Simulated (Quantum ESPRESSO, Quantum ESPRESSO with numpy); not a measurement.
# LiHF2: deformation potentials from strained cells, part 2 of 2

Wanted: volume and shear deformation potentials of LiHF2, with elastic constants from the same runs. The cell was relaxed beforehand at this level; its volume lies 4.0 % under that of the starting entry.

Quantum ESPRESSO 7.5; DFT LDA, scalar-relativistic, plane waves, GBRV ultrasoft pseudopotentials.

So far. Step 2 (Ground state): At this level the gap is 8.20 eV on the k-mesh of the self-consistent run, which can miss the band edges. Step 3 (Effective masses): The refined gap is 8.198 eV, 4 meV under the value on the ground-state mesh, which misses an extremum.

## (14) Ground state of the strained cell: along z, -1 %

The same strain reversed: the difference of the two runs gives the linear term.

The cell differs from the one that the last finished run ended in (a 4.688 → 4.607 Å, b 4.688 → 4.607 Å, c 4.688 → 4.607 Å, α 35.8 → 36.5°, β 35.8 → 36.5°, γ 35.8 → 36.5°).

Contents of relax.in:

```
&CONTROL
  calculation   = 'relax'
  prefix        = 'x'
  outdir        = './tmp'
  pseudo_dir    = './pseudo'
  tprnfor       = .true.
  tstress       = .true.
  forc_conv_thr = 1.5d-04
  etot_conv_thr = 1.0d-06
  nstep         = 40
/
&SYSTEM
  ibrav       = 0
  nat         = 4
  ntyp        = 3
  ecutwfc     = 45.0
  ecutrho     = 270.0
  occupations = 'fixed'
  nbnd        = 11
/
&ELECTRONS
  conv_thr         = 1.0d-10
  mixing_beta      = 0.7
  electron_maxstep = 100
/
&IONS
/
ATOMIC_SPECIES
 Li      6.9400  Li.upf
 H       1.0080  H.upf
 F      18.9984  F.upf
CELL_PARAMETERS angstrom
     1.441544658    0.832276197    4.295996813
    -1.441544658    0.832276197    4.295996813
     0.000000000   -1.664552393    4.295996813
ATOMIC_POSITIONS crystal
 Li     0.000000000   0.000000000   0.000000000
 H      0.500000000   0.500000000   0.500000000
 F      0.412503958   0.412503958   0.412503958
 F      0.587496042   0.587496042   0.587496042
K_POINTS automatic
 6 6 6 0 0 0
```

Started as:

```
$ OMP_NUM_THREADS=1 mpirun -n 4 pw.x -nk 4 -in relax.in > relax.out
```

The job ended after 5.7 s (4 MPI ranks of Intel Xeon 6975P-C (Granite Rapids), shared host; peak memory 0.19 GiB).

The relaxation ends 0.5 meV an atom lower, with a largest force of 3.4e-4 eV/Å.

## (15) Strained cell: along z, -1 %

Contents of bands.in:

```
&CONTROL
  verbosity = 'high'
  calculation   = 'bands'
  prefix        = 'x'
  outdir        = './tmp'
  pseudo_dir    = './pseudo'
/
&SYSTEM
  nbnd = 16
  ibrav       = 0
  nat         = 4
  ntyp        = 3
  ecutwfc     = 45.0
  ecutrho     = 270.0
  occupations = 'fixed'
/
&ELECTRONS
  diago_full_acc = .true.
  diago_thr_init = 1.0d-9
  conv_thr         = 1.0d-10
  mixing_beta      = 0.7
  electron_maxstep = 100
/
ATOMIC_SPECIES
 Li      6.9400  Li.upf
 H       1.0080  H.upf
 F      18.9984  F.upf
CELL_PARAMETERS angstrom
     1.441544658    0.832276197    4.295996813
    -1.441544658    0.832276197    4.295996813
     0.000000000   -1.664552393    4.295996813
ATOMIC_POSITIONS crystal
 Li     0.000000000   0.000000000   0.000000000
 H      0.500000000   0.500000000   0.500000000
 F      0.411911023   0.411911023   0.411911023
 F      0.588088977   0.588088977   0.588088977
K_POINTS crystal
 4
   0.000000000  0.000000000  0.000000000 1
  -0.378365678 -0.443363448 -0.443363448 1
  -0.443363448 -0.378365678 -0.443363448 1
  -0.443363448 -0.443363448 -0.378365678 1
```

Started as:

```
$ OMP_NUM_THREADS=1 mpirun -n 4 pw.x -nk 4 -in bands.in > bands.out
```

Wall time 1.5 s (4 MPI ranks); peak memory 0.19 GiB.

From the highest filled level of the list; bands 1 to 9 are filled. Levels at the listed points:

```tsv
k1	k2	k3	band 7 (eV)	band 8 (eV)	band 9 (eV)	band 10 (eV)	band 11 (eV)	band 12 (eV)
0	0	0	-0.2628	-0.2416	-0.2416	8.255	13.03	17.47
-0.3784	-0.4434	-0.4434	-0.6647	-0.0899	0	9.195	12.88	16.02
-0.4434	-0.3784	-0.4434	-0.6647	-0.0899	0	9.195	12.88	16.02
-0.4434	-0.4434	-0.3784	-0.6647	-0.0899	0	9.195	12.88	16.02
```

## (16) Deformation potentials

Levels of different cells share no zero. Differences between bands need none; single edges are taken against the potential at the nuclei and a deep semicore band.

This step: DFT LDA, scalar-relativistic, plane waves, GBRV ultrasoft pseudopotentials (Quantum ESPRESSO with numpy post-processing).

Numbers from this step:

* modulus for uniform scaling (Voigt): 71.2 GPa
* conduction volume potential: -2.08 eV, from the deepest semicore band
* valence volume potential: 2.769 eV, from the deepest semicore band
* longitudinal constants: 87.5, 87.5, 249.9 GPa, along x, y and z of the run's Cartesian frame, ions relaxed
* effective acoustic potentials: 2.18, 4.21 eV, electrons and holes, as the scattering model takes them: the volume part, with a shear part where a uniaxial potential or b and d were obtained; below cubic symmetry the r.m.s. over the strain directions that were run, each counted once
* bulk modulus: 56.2 GPa
* volume deformation potential of the gap: -4.849 eV, dE_gap/dlnV
* pressure coefficient of the gap: 79.5 meV/GPa

Central differences at +-0.01; hydro per unit volume strain; mean over a degenerate set; potential at the nuclei: smooth potential under a Gaussian of 0.2 Å, mean over atoms; neither reference gives absolute potentials. Deformation, by row:

```tsv
strain	band	point	kx (Å⁻¹)	ky (Å⁻¹)	kz (Å⁻¹)	dE/d(strain), from the electrostatic potential at the nuclei (eV)	the same from the deepest semicore band (eV)	lowest branch less the mean (eV)	highest branch less the mean (eV)
hydro	conduction	Γ	0	0	0	-4.718	-2.08	-	-
hydro	valence	(0.38,0.44,0.44)	0.142	0.082	-0.611	0.131	2.769	-	-
xx	conduction	Γ	0	0	0	-5.081	-3.085	-	-
xx	valence	(0.38,0.44,0.44)	0.142	0.082	-0.611	-0.177	1.819	-	-
xx	valence	(0.38,0.44,0.44)	0	-0.164	-0.611	-1.861	0.135	-	-
zz	conduction	Γ	0	0	0	-3.992	-0.077	-	-
zz	valence	(0.38,0.44,0.44)	0.142	0.082	-0.611	1.846	5.762	-	-
```

One per cent more volume, by uniform scaling, moves the gap of 8.20 eV by -48 meV.

## (17) Outcome

- modulus for uniform scaling (Voigt): 71.2 GPa
- conduction volume potential: -2.08 eV, from the deepest semicore band
- valence volume potential: 2.769 eV, from the deepest semicore band
- longitudinal constants: 87.5, 87.5, 249.9 GPa, along x, y and z of the run's Cartesian frame, ions relaxed
- effective acoustic potentials: 2.18, 4.21 eV, electrons and holes, as the scattering model takes them: the volume part, with a shear part where a uniaxial potential or b and d were obtained; below cubic symmetry the r.m.s. over the strain directions that were run, each counted once
- bulk modulus: 56.2 GPa
- volume deformation potential of the gap: -4.849 eV, dE_gap/dlnV
- pressure coefficient of the gap: 79.5 meV/GPa

What this shows: The gap changes by -4.85 eV per unit of uniform volume strain, and by 80 meV per GPa of hydrostatic pressure. Uniform shrinking of the cell opens the gap. Pressure strains the axes unevenly, the soft one most, so the pressure coefficient follows from the strain along each axis and is not the volume potential over the bulk modulus. Differences between bands need no reference. Shifts of a single edge depend on the reference, and neither one used here is absolute. A valley off the symmetry points is so flat that its masses mean little at room temperature. Below cubic symmetry pressure strains the axes unequally, so the pressure coefficient is built from the potentials along the axes and differs from −a/B.

[Launcher and loader lines and one remark on files are left out of these logs.]

[Logs are printed without paths, hosts, clocks, repeated set-up lines and the standing remarks that a program may print on its own settings, such as how far it seeks lower states.]

[Hosts, paths, dates, database ids (printed as entryN), source tags and the programs' standing remarks are cut or masked in the printed files.]
